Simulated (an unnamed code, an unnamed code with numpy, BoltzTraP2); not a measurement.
# Mg2NCl: band edges, effective masses and transport, part 2 of 3

How do electrons and holes move in Mg2NCl? Find the band edges, their curvature and the transport coefficients against doping.

unnamed code; DFT PBEsol, scalar-relativistic, plane waves, PAW.

So far, gap on the ground-state mesh (eV): step 2 (a first look on a coarse mesh) 2.17; step 3 (relaxing cell and atoms, k-mesh 9×9×9, smearing width 0.02 eV) 2.36. The relaxed cell has a = 3.287, c = 17.796 Å (conventional setting).

**5. Bands over the whole zone**

A mesh of 18×18×18 points at fixed density shows where the extrema lie and feeds the interpolation.

Contents of input.yaml:

```yaml
crystal:
  lattice:
    - [1.6434965372, 0.9488730034, 5.9319322633]
    - [-1.6434965372, 0.9488730034, 5.9319322633]
    - [0.0, -1.8977465011, 5.9319321842]
  atoms:
    - { symbol: Mg, position: [0.2231994051, 0.2231994051, 0.2231994051] }
    - { symbol: Mg, position: [0.7768005949, 0.7768005949, 0.7768005949] }
    - { symbol: "N", position: [0.5, 0.5, 0.5] }
    - { symbol: Cl, position: [1.0, 0.0, 0.0] }
kpoints:
  mp_grid: { grid: [9, 9, 9] }
  band_path:
    path:
      - [[0.0, 0.0, 0.0], [0.5, 0.5, 0.5], [0.81627515, 0.18372485, 0.5]]
      - [[0.5, -0.18372485, 0.18372485], [0.5, 0.0, 0.0], [0.0, 0.0, 0.0], [0.34186242, -0.34186242, 0.0]]
      - [[0.65813758, 0.0, 0.34186242], [0.5, 0.0, 0.5], [0.0, 0.0, 0.0]]
    npoints: 8
hamiltonian:
  xc: pbesol
scf:
  occupations: { method: gaussian, width: 0.01 }
  n_extra_bands: 10
output:
  eigenvalues: true
  boltztrap: { nscf_kmesh: [18, 18, 18] }
checkpoint:
  read: start.run
  write: ck
  compress: false
  write_wavefunctions: false
  write_every: 100000
```

On the command line:

```bash
$ dft run input.yaml --threads 2 --pin off --max-ram 5120MiB --backend cpu --events-out ev --progress --plain --runs-dir out
```

Numbers of over 12 decimals in the logs are rounded to 6 here.

The program printed:

```text
Warning: checkpoint.read: basis.xc_grid differs: saved 2, current 1 (points along each axis for each point of the dense box; where the key is left out runs that use forces, runs that use the stress, dielectric runs by a finite field, finite-displacement phonons, runs of phonons.displacement_patterns under a GGA or a meta-GGA, phonons by method: dfpt, dielectric runs by the response, runs on support functions, runs on [...]
[...]
Crystal: 4 atoms, lattice volume = 55.504 Å³
Basis set: ecut = 420 eV, 1099 PW (Γ), FFT grids on a1−a3, a2−a3, a3
Bands: 26, of which v1, the nominal top of the filled ones, is band 16 counted from 1 (15 counted from 0)
Symmetry: 12 space group operations
[...]
k-points: 85 of 729
[...]
SCF iter   6: F=-5268.257274 eV  HF=-5268.257274 eV  |F-HF|=9.09e-13  |Δ(HF+E_count)|=    0.00e0  Δρ=4.95e-8  dr2=5.10e-13  ethr=1.00e-12  ⟨swp⟩=1.0  Hψ=4760  notcnv=0
SCF 1 converged in 6 iterations: F = -5268.257274 eV  dr2 = 5.10e-13
[...]
NSCF: frozen V_eff on 59 k-points
[...]
SCF converged after 6 iterations
Free energy (F): -5268.257274 eV
[...]
Internal energy: -5268.257274 eV  (E = F + TS)
E sigma→0 (E₀):  -5268.257274 eV
Fermi energy:    8.813771 eV
[...]
--- Band table (eV; the first three rows and the last of 85) ---
  k-point 0: bands = [... 12 lower, 5.2669, 6.6140, 7.6345, 7.6345, 9.9931, 12.9121, 16.2546, 16.4224, ... 6 higher]
  k-point 1: bands = [... 12 lower, 5.1534, 6.5883, 6.9063, 7.5263, 10.6680, 13.5302, 15.4145, 16.3934, ... 6 higher]
  k-point 2: bands = [... 12 lower, 4.8853, 5.5971, 6.5354, 7.2716, 11.7813, 13.7346, 14.8419, 15.1181, ... 6 higher]
  k-point 84: bands = [... 12 lower, 5.1601, 5.3220, 7.0397, 7.5079, 12.7370, 13.0070, 14.5461, 15.4751, ... 6 higher]
```

It took 12 s on 2 threads of Arm Neoverse V2, shared host; peak memory 0.57 GiB; 23 s of CPU time.

The electronic bands at the labelled points (eV, zero at the Fermi level of the run; v1 is the highest filled band, c1 the lowest empty one):

| point | v4 | v3 | v2 | v1 | c1 | c2 | c3 | c4 |
| --- | --- | --- | --- | --- | --- | --- | --- | --- |
| Γ | -3.55 | -2.20 | -1.18 | -1.18 | 1.18 | 4.10 | 7.44 | 7.61 |
| halfway | -3.54 | -3.10 | -1.19 | -1.19 | 2.19 | 4.10 | 6.56 | 7.44 |
| T | -3.54 | -3.54 | -1.21 | -1.21 | 3.54 | 3.72 | 5.83 | 7.16 |
| halfway | -4.38 | -3.18 | -2.92 | -1.91 | 3.88 | 4.13 | 6.17 | 6.21 |
| H2 | -5.98 | -3.92 | -3.77 | -2.18 | 3.42 | 3.86 | 5.23 | 6.60 |
| jump to H0 | -5.98 | -3.92 | -3.77 | -2.18 | 3.42 | 3.86 | 5.23 | 6.60 |
| halfway | -5.50 | -4.77 | -2.87 | -2.49 | 3.76 | 5.03 | 5.49 | 6.10 |
| L | -5.17 | -4.40 | -2.73 | -1.98 | 3.12 | 4.69 | 4.96 | 6.17 |
| halfway | -4.00 | -3.53 | -2.31 | -1.61 | 3.23 | 4.66 | 5.95 | 6.13 |
| Γ | -3.55 | -2.20 | -1.18 | -1.18 | 1.18 | 4.10 | 7.44 | 7.61 |
| halfway | -4.51 | -3.83 | -2.31 | -1.99 | 3.64 | 4.64 | 6.27 | 6.50 |
| S0 | -5.98 | -4.00 | -3.75 | -2.20 | 3.37 | 4.34 | 4.80 | 6.75 |
| jump to S2 | -5.98 | -4.00 | -3.75 | -2.20 | 3.37 | 4.34 | 4.80 | 6.75 |
| halfway | -5.21 | -4.10 | -2.75 | -2.05 | 2.40 | 3.53 | 5.18 | 5.80 |
| F | -4.42 | -4.23 | -2.01 | -1.92 | 1.98 | 2.77 | 4.04 | 7.58 |
| halfway | -4.02 | -3.45 | -2.27 | -1.58 | 2.94 | 4.30 | 5.64 | 6.98 |
| Γ | -3.55 | -2.20 | -1.18 | -1.18 | 1.18 | 4.10 | 7.44 | 7.61 |

The electronic bands as a text plot (rows in eV, shown from -6.5 to 6.0 only; labels by their first letter):

```
    5.8 |    +++++  +++    +  +  +++       +        +      +++
    5.3 |              ++++++ +++  +     +++   ++   +     +
    4.7 |                    ++   + +       +  + +++ +   +   ++
    4.2 |++++  ++++     ++     +++   ++++    +++++ +  +++  ++  ++
    3.7 |    ++   +++++++ ++   +++          +       +     +
    3.2 |   +      +++++    +++   +        +     ++  +   ++++
    2.6 |                          +               ++ ++++   +
    2.1 |  +                        +    ++          ++++     +
    1.6 | +                          +  +                      +
    1.1 |+                            ++                        +
    0.5 |
    0.0 |
   -0.5 |
   -1.0 |******                      ****                      **
   -1.5 |     ****               *****  ****              ******
   -2.1 |*     ** ********  ***** *******************************
   -2.6 | *      * *      ******** *         **     **       **
   -3.1 |  *     ** **    *                *   *
   -3.6 |********  *******        ********* *   ****       ******
   -4.2 |    **  **    ***   ****** *      * ** ** ********** *
   -4.7 |      **  *      ***  **        ** *  *     **
   -5.2 |        *  **     ****    *       * **     *        *
   -5.7 |             *********   *            *** *       **
   -6.3 |         ********     ***          ***************
         Γ   T        H|H    L         Γ         S|S   F        Γ
```

On this path the gap is direct, 2.36 eV, with the valence top at Γ and the conduction bottom at Γ.

**6. Curvature at the band edges**

The curvature is taken from levels at small steps around each extremum, in 13 directions and at two step lengths.

input.yaml, the sections that differ from step 5:

```yaml
kpoints:
  mp_grid: { grid: [9, 9, 9] }
output:
  eigenvalues: true
  eigenstates:
    kpoints:
      - [0.0, 0.0, 0.0]
      - [0.002092565, -0.002092565, 0.0]
      - [0.001208143, 0.001208143, -0.002416286]
      - [0.007552771, 0.007552771, 0.007552771]
      - [0.002333953, -0.000625381, -0.001708572]
      - [0.000625381, -0.002333953, 0.001708572]
      - [0.006820282, 0.003860949, 0.005340615]
      - [-0.003860949, -0.006820282, -0.005340615]
      [... 151 more points cut here ...]
# crystal, hamiltonian, scf, checkpoint: as in step 5
```

The program printed:

```text
[...]
Crystal: 4 atoms, lattice volume = 55.504 Å³
Basis set: ecut = 420 eV, 1099 PW (Γ), FFT grids on a1−a3, a2−a3, a3
Bands: 26, of which v1, the nominal top of the filled ones, is band 16 counted from 1 (15 counted from 0)
Symmetry: 12 space group operations
[...]
k-points: 85 of 729
[...]
SCF iter   6: F=-5268.257274 eV  HF=-5268.257274 eV  |F-HF|=9.09e-13  |Δ(HF+E_count)|=    0.00e0  Δρ=4.95e-8  dr2=5.10e-13  ethr=1.00e-12  ⟨swp⟩=1.0  Hψ=4760  notcnv=0
SCF 1 converged in 6 iterations: F = -5268.257274 eV  dr2 = 5.10e-13
[...]
SCF converged after 6 iterations
Free energy (F): -5268.257274 eV
[...]
Internal energy: -5268.257274 eV  (E = F + TS)
E sigma→0 (E₀):  -5268.257274 eV
Fermi energy:    8.813771 eV
[...]
--- Band table (eV; the first three rows and the last of 85) ---
  k-point 0: bands = [... 12 lower, 5.2669, 6.6140, 7.6345, 7.6345, 9.9931, 12.9121, 16.2546, 16.4224, ... 6 higher]
  k-point 1: bands = [... 12 lower, 5.1534, 6.5883, 6.9063, 7.5263, 10.6680, 13.5302, 15.4145, 16.3934, ... 6 higher]
  k-point 2: bands = [... 12 lower, 4.8853, 5.5971, 6.5354, 7.2716, 11.7813, 13.7346, 14.8419, 15.1181, ... 6 higher]
  k-point 84: bands = [... 12 lower, 5.1601, 5.3220, 7.0397, 7.5079, 12.7370, 13.0070, 14.5461, 15.4751, ... 6 higher]
```

Wall time 4.8 s (2 threads); peak memory 0.36 GiB.

This step gave:

```yaml
gap: 2.359 eV
least_direct_gap_at_the_extrema: 2.359 eV
```

Principal masses from central differences at 0.008 and 0.03 1/Å; none where several bands meet, where no mass tensor could be fitted or where the gap at the point is too small for a parabola. Band extrema:

| band | point | k1 | k2 | k3 | valleys in the zone | degeneracy | E - E_VBM (eV) | direct gap there (eV) | m1 (m_e) | m2 (m_e) | m3 (m_e) | DOS mass of one valley (m_e) | conductivity mass (m_e) | non-parabolicity (1/eV) |
| --- | --- | --- | --- | --- | --- | --- | --- | --- | --- | --- | --- | --- | --- | --- |
| conduction | Γ | 0 | 0 | 0 | 1 | 1 | 2.359 | 2.359 | 0.195 | 0.265 | 0.265 | 0.239 | 0.236 | - |
| conduction | F | 0 | -0.5 | -0.5 | 3 | 1 | 3.159 | 3.895 | 0.286 | 0.67 | 0.675 | 0.506 | 0.464 | - |
| valence | Γ | 0 | 0 | 0 | 1 | 2 | 0 | 2.359 | - | - | - | - | - | - |

Cartesian directions of the cell. Directional masses, by row:

| band | point | branch from the edge | offset from the edge (eV) | m along 100 (m_e) | m along 010 (m_e) | m along 001 (m_e) | m along 110 (m_e) | m along 101 (m_e) | m along 011 (m_e) | m along 111 (m_e) |
| --- | --- | --- | --- | --- | --- | --- | --- | --- | --- | --- |
| conduction | Γ | 1 | 0 | 0.265 | 0.265 | 0.195 | 0.265 | 0.224 | 0.224 | 0.236 |
| conduction | F | 1 | 0 | 0.468 | 0.588 | 0.38 | 0.436 | 0.656 | 0.598 | 0.665 |
| valence | Γ | 1 | 0 | 2.08 | 2.06 | 15 | 2.08 | 3.67 | 4.64 | 2.65 |
| valence | Γ | 2 | 0 | 0.24 | 0.24 | 15 | 0.24 | 0.471 | 0.461 | 0.361 |

The band alignment (eV, zero at the valence-band maximum):

|  | energy (eV) |
| --- | --- |
| conduction Γ | 2.36 |
| conduction F | 3.16 |
| valence Γ | 0.00 |
| valence Γ | 0.00 |

The refined gap is 2.359 eV, within a few meV of the value on the ground-state mesh.

**7. Boltzmann transport at constant relaxation time**

The bands are interpolated by star functions and summed on a fine mesh. With rigid bands and one relaxation time τ, the Seebeck coefficient is free of τ and the conductivities scale with it.

This step: DFT PBEsol, scalar-relativistic, plane waves, PAW (unnamed code with numpy post-processing).

Numbers from this step:

| Property | Result |
| --- | --- |
| hole density-of-states mass at 300 K | 4.93 m_e, all valleys |
| electron density-of-states mass at 300 K | 0.242 m_e, all valleys; rough where light |
| gap used | 2.359 eV |

Rigid bands, constant relaxation time; rows that the mesh does not resolve are left out; y agrees with x. Transport, by row, the first 40 of 47 rows:

| T (K) | doping (cm^-3, + holes) | mu - E_VBM (eV) | S x (uV/K) | S z (uV/K) | sigma/tau x (1/(Ω m s)) | sigma/tau z (1/(Ω m s)) | kappa_e/tau x (W/(m K s)) | kappa_e/tau z (W/(m K s)) | S² sigma/tau x (W/(m K² s)) | S² sigma/tau z (W/(m K² s)) | R_H, B along z (cm³/C) | Lorenz number (1e-8 V²/K²) | conductivity mass (m_e) | minority/majority carriers | mean S with tau ~ 1/DOS (uV/K) |
| --- | --- | --- | --- | --- | --- | --- | --- | --- | --- | --- | --- | --- | --- | --- | --- |
| 300 | -1.00e21 | 3.277 | -26.3 | -25.4 | 5.30e19 | 8.53e19 | 3.93e14 | 6.33e14 | 3.66e10 | 5.49e10 | -0.00614 | 2.47 | 0.442 | 2.40e-56 | 6.1 |
| 300 | -3.00e20 | 2.912 | -18.7 | -20.1 | 2.07e19 | 3.21e19 | 1.50e14 | 2.34e14 | 7.26e9 | 1.29e10 | -0.0208 | 2.42 | 0.345 | 1.10e-49 | -6.7 |
| 300 | -1.00e20 | 2.649 | -36.1 | -37.4 | 8.29e18 | 1.22e19 | 5.91e13 | 8.70e13 | 1.08e10 | 1.70e10 | -0.0625 | 2.38 | 0.294 | 8.60e-45 | -18.5 |
| 300 | -3.00e19 | 2.493 | -74.7 | -76.5 | 2.78e18 | 3.94e18 | 1.86e13 | 2.66e13 | 1.55e10 | 2.31e10 | -0.209 | 2.24 | 0.267 | 1.20e-41 | -46.1 |
| 300 | -1.00e19 | 2.418 | -134.6 | -136.6 | 9.74e17 | 1.36e18 | 5.99e12 | 8.42e12 | 1.77e10 | 2.54e10 | -0.626 | 2.05 | 0.255 | 6.70e-40 | -97 |
| 300 | -3.00e18 | 2.367 | -221.5 | -224.3 | 3.00e17 | 4.14e17 | 1.73e12 | 2.41e12 | 1.47e10 | 2.08e10 | -2.09 | 1.93 | 0.25 | 1.60e-38 | -178.2 |
| 300 | -1.00e18 | 2.333 | -310.7 | -313.8 | 1.01e17 | 1.39e17 | 5.66e11 | 7.86e11 | 9.74e9 | 1.36e10 | -6.25 | 1.88 | 0.248 | 1.80e-37 | -264.9 |
| 300 | -1.00e17 | 2.271 | -506.6 | -509.7 | 1.01e16 | 1.39e16 | 5.61e10 | 7.78e10 | 2.60e9 | 3.61e9 | -62.5 | 1.85 | 0.247 | 1.90e-35 | -459.4 |
| 300 | 1.00e17 | 0.2047 | 889 | 812.5 | 2.30e15 | 4.95e13 | 1.08e10 | 1.25e8 | 1.81e9 | 32700000 | 143 | 1.56 | 1.82 | 2.00e-35 | 865.8 |
| 300 | 1.00e18 | 0.1452 | 690.6 | 614.1 | 2.30e16 | 4.95e14 | 1.08e11 | 1.25e9 | 1.09e10 | 1.87e8 | 14.3 | 1.56 | 1.82 | 2.00e-37 | 667.4 |
| 300 | 3.00e18 | 0.1167 | 596 | 519.4 | 6.88e16 | 1.48e15 | 3.23e11 | 3.75e9 | 2.45e10 | 4.00e8 | 4.77 | 1.56 | 1.82 | 2.20e-38 | 572.9 |
| 300 | 1.00e19 | 0.0854 | 492.3 | 415.7 | 2.29e17 | 4.90e15 | 1.08e12 | 1.25e10 | 5.56e10 | 8.47e8 | 1.43 | 1.56 | 1.82 | 1.90e-39 | 469.5 |
| 300 | 3.00e19 | 0.0563 | 397.9 | 321.2 | 6.88e17 | 1.44e16 | 3.25e12 | 3.75e10 | 1.09e11 | 1.49e9 | 0.477 | 1.57 | 1.82 | 2.10e-40 | 376 |
| 300 | 1.00e20 | 0.0229 | 295.1 | 218 | 2.29e18 | 4.48e16 | 1.09e13 | 1.24e11 | 1.99e11 | 2.13e9 | 0.142 | 1.59 | 1.83 | 1.70e-41 | 275.8 |
| 300 | 3.00e20 | -0.0122 | 202.7 | 125.5 | 6.84e18 | 1.11e17 | 3.39e13 | 3.68e11 | 2.81e11 | 1.75e9 | 0.047 | 1.65 | 1.84 | 1.50e-42 | 189.3 |
| 300 | 1.00e21 | -0.0685 | 106.9 | 39.8 | 2.24e19 | 2.09e17 | 1.27e14 | 1.15e12 | 2.57e11 | 3.31e8 | 0.0138 | 1.88 | 1.88 | 5.00e-44 | 101.7 |
| 600 | -1.00e21 | 3.264 | -48.9 | -47.5 | 5.27e19 | 8.48e19 | 8.16e14 | 1.30e15 | 1.26e11 | 1.91e11 | -0.00616 | 2.57 | 0.445 | 2.70e-28 | 25 |
| 600 | -3.00e20 | 2.905 | -38.1 | -41 | 2.05e19 | 3.19e19 | 2.97e14 | 4.63e14 | 2.97e10 | 5.36e10 | -0.0209 | 2.42 | 0.348 | 9.20e-25 | -12.2 |
| 600 | -1.00e20 | 2.64 | -70.7 | -73.5 | 8.15e18 | 1.20e19 | 1.09e14 | 1.63e14 | 4.08e10 | 6.49e10 | -0.0627 | 2.24 | 0.299 | 4.60e-22 | -39.1 |
| 600 | -3.00e19 | 2.476 | -134.3 | -137.2 | 2.69e18 | 3.86e18 | 3.28e13 | 4.78e13 | 4.85e10 | 7.27e10 | -0.209 | 2.05 | 0.275 | 3.70e-20 | -92.6 |
| 600 | -1.00e19 | 2.384 | -212.6 | -215.6 | 9.31e17 | 1.32e18 | 1.07e13 | 1.54e13 | 4.21e10 | 6.13e10 | -0.628 | 1.93 | 0.266 | 6.60e-19 | -165.5 |
| 600 | -3.00e18 | 2.308 | -309.6 | -312.9 | 2.84e17 | 4.00e17 | 3.16e12 | 4.54e12 | 2.72e10 | 3.91e10 | -2.09 | 1.87 | 0.262 | 9.50e-18 | -260.1 |
| 600 | -1.00e18 | 2.248 | -402.3 | -405.6 | 9.50e16 | 1.34e17 | 1.05e12 | 1.50e12 | 1.54e10 | 2.20e10 | -6.28 | 1.85 | 0.261 | 9.20e-17 | -351.9 |
| 600 | -1.00e17 | 2.127 | -599.8 | -603.1 | 9.52e15 | 1.34e16 | 1.04e11 | 1.50e11 | 3.42e9 | 4.86e9 | -62.8 | 1.84 | 0.261 | 9.50e-15 | -549 |
| 600 | 1.00e17 | 0.4576 | 954.4 | 883.6 | 2.24e15 | 2.62e13 | 2.02e10 | 1.81e8 | 2.04e9 | 20500000 | 137 | 1.51 | 1.88 | 9.60e-15 | 943.1 |
| 600 | 1.00e18 | 0.3385 | 756 | 685.2 | 2.24e16 | 2.62e14 | 2.02e11 | 1.81e9 | 1.28e10 | 1.23e8 | 13.7 | 1.51 | 1.88 | 9.50e-17 | 744.7 |
| 600 | 3.00e18 | 0.2817 | 661.3 | 590.6 | 6.70e16 | 7.86e14 | 6.07e11 | 5.44e9 | 2.93e10 | 2.74e8 | 4.57 | 1.51 | 1.88 | 1.10e-17 | 650.1 |
| 600 | 1.00e19 | 0.2192 | 557.6 | 486.9 | 2.24e17 | 2.61e15 | 2.02e12 | 1.81e10 | 6.95e10 | 6.19e8 | 1.37 | 1.51 | 1.88 | 9.50e-19 | 546.4 |
| 600 | 3.00e19 | 0.1618 | 462.9 | 392.4 | 6.70e17 | 7.75e15 | 6.08e12 | 5.45e10 | 1.44e11 | 1.19e9 | 0.457 | 1.51 | 1.88 | 1.00e-19 | 451.9 |
| 600 | 1.00e20 | 0.0975 | 359.4 | 289.5 | 2.23e18 | 2.50e16 | 2.04e13 | 1.83e11 | 2.88e11 | 2.09e9 | 0.137 | 1.53 | 1.88 | 9.00e-21 | 348.8 |
| 600 | 3.00e20 | 0.0347 | 265.3 | 197.6 | 6.67e18 | 6.81e16 | 6.27e13 | 5.56e11 | 4.70e11 | 2.66e9 | 0.0453 | 1.56 | 1.89 | 8.90e-22 | 255.8 |
| 600 | 1.00e21 | -0.0497 | 164.2 | 108.4 | 2.20e19 | 1.70e17 | 2.25e14 | 1.92e12 | 5.93e11 | 2.00e9 | 0.0134 | 1.7 | 1.91 | 5.20e-23 | 156.8 |
| 900 | -3.00e20 | 2.891 | -61.3 | -65.1 | 2.02e19 | 3.14e19 | 4.56e14 | 7.10e14 | 7.58e10 | 1.33e11 | -0.021 | 2.51 | 0.353 | 2.50e-16 | -16.4 |
| 900 | -1.00e20 | 2.625 | -102.7 | -106.8 | 7.93e18 | 1.18e19 | 1.53e14 | 2.33e14 | 8.37e10 | 1.34e11 | -0.063 | 2.17 | 0.306 | 2.30e-14 | -60.4 |
| 900 | -3.00e19 | 2.446 | -179 | -183 | 2.58e18 | 3.75e18 | 4.54e13 | 6.77e13 | 8.28e10 | 1.26e11 | -0.21 | 1.98 | 0.284 | 7.80e-13 | -130.3 |
| 900 | -1.00e19 | 2.332 | -263.8 | -267.8 | 8.87e17 | 1.28e18 | 1.49e13 | 2.21e13 | 6.18e10 | 9.15e10 | -0.63 | 1.89 | 0.277 | 1.00e-11 | -212 |
| 900 | -3.00e18 | 2.229 | -363.8 | -367.8 | 2.69e17 | 3.85e17 | 4.45e12 | 6.57e12 | 3.56e10 | 5.22e10 | -2.1 | 1.86 | 0.275 | 1.30e-10 | -310.7 |
| 900 | -1.00e18 | 2.14 | -457.3 | -461.4 | 9.00e16 | 1.29e17 | 1.48e12 | 2.19e12 | 1.88e10 | 2.74e10 | -6.3 | 1.85 | 0.274 | 1.20e-9 | -403.8 |
| 900 | -1.00e17 | 1.96 | -655.3 | -659.3 | 9.02e15 | 1.29e16 | 1.48e11 | 2.18e11 | 3.87e9 | 5.60e9 | -63 | 1.85 | 0.273 | 1.20e-7 | -601.5 |
| 900 | 1.00e17 | 0.7254 | 992.1 | 945.4 | 2.19e15 | 1.93e13 | 2.98e10 | 3.82e8 | 2.16e9 | 17200000 | 132 | 1.52 | 1.92 | 1.20e-7 | 980.9 |

Mean of the diagonal. Seebeck coefficient against p-type doping:

| p-type doping (cm^-3) | 300 K (μV/K) | 600 K (μV/K) | 900 K (μV/K) |
| --- | --- | --- | --- |
| 1.0e17 | 864 | 931 | 976 |
| 1.0e18 | 665 | 732 | 778 |
| 3.0e18 | 570 | 638 | 684 |
| 1.0e19 | 467 | 534 | 580 |
| 3.0e19 | 372 | 439 | 485 |
| 1.0e20 | 269 | 336 | 382 |
| 3.0e20 | 177 | 243 | 289 |
| 1.0e21 | 84.5 | 146 | 192 |

The density of states has structure finer than the step of the table below, so its rows give means over 0.2 eV, whole bins alone (the curve runs from -1.5 to 3.84 eV). Peaks (eV: height): -1.02: 6.56.

Density of states against energy, zero at the valence-band maximum; means over each step:

energy (eV), density of states (states/eV/cell) and a bar:
```
     -1.4       2.87 ###################
     -1.2       3.44 ######################
     -1.0       4.65 ##############################
     -0.8       2.32 ###############
     -0.6       1.49 ##########
     -0.4       1.18 ########
     -0.2       1.04 #######
      0.0       0.41 ###
      0.2       0.00 
      0.4       0.00 
      0.6       0.00 
      0.8       0.00 
      1.0       0.00 
      1.2       0.00 
      1.4       0.00 
      1.6       0.00 
      1.8       0.00 
      2.0       0.00 
      2.2       0.00 
      2.4       0.01 
      2.6       0.03 
      2.8       0.04 
      3.0       0.06 
      3.2       0.16 #
      3.4       0.34 ##
      3.6       0.49 ###
```

Settings: bands on 18×18×18 points, 3234 star functions (5 a point), sums on 120×120×120; no shift of the gap.

The thermal density-of-states mass of electrons, 0.24 mₑ, agrees with 0.24 mₑ from the curvature and the valley count.

[end of part 2 of 3]

[Launcher and loader lines and one remark on files are left out of these logs.]

[Logs are printed without paths, hosts, clocks, repeated set-up lines and the standing remarks that a program may print on its own settings, such as how far it seeks lower states.]

[Hosts, paths, dates, database ids (printed as entryN), source tags and the programs' standing remarks are cut or masked in the printed files.]
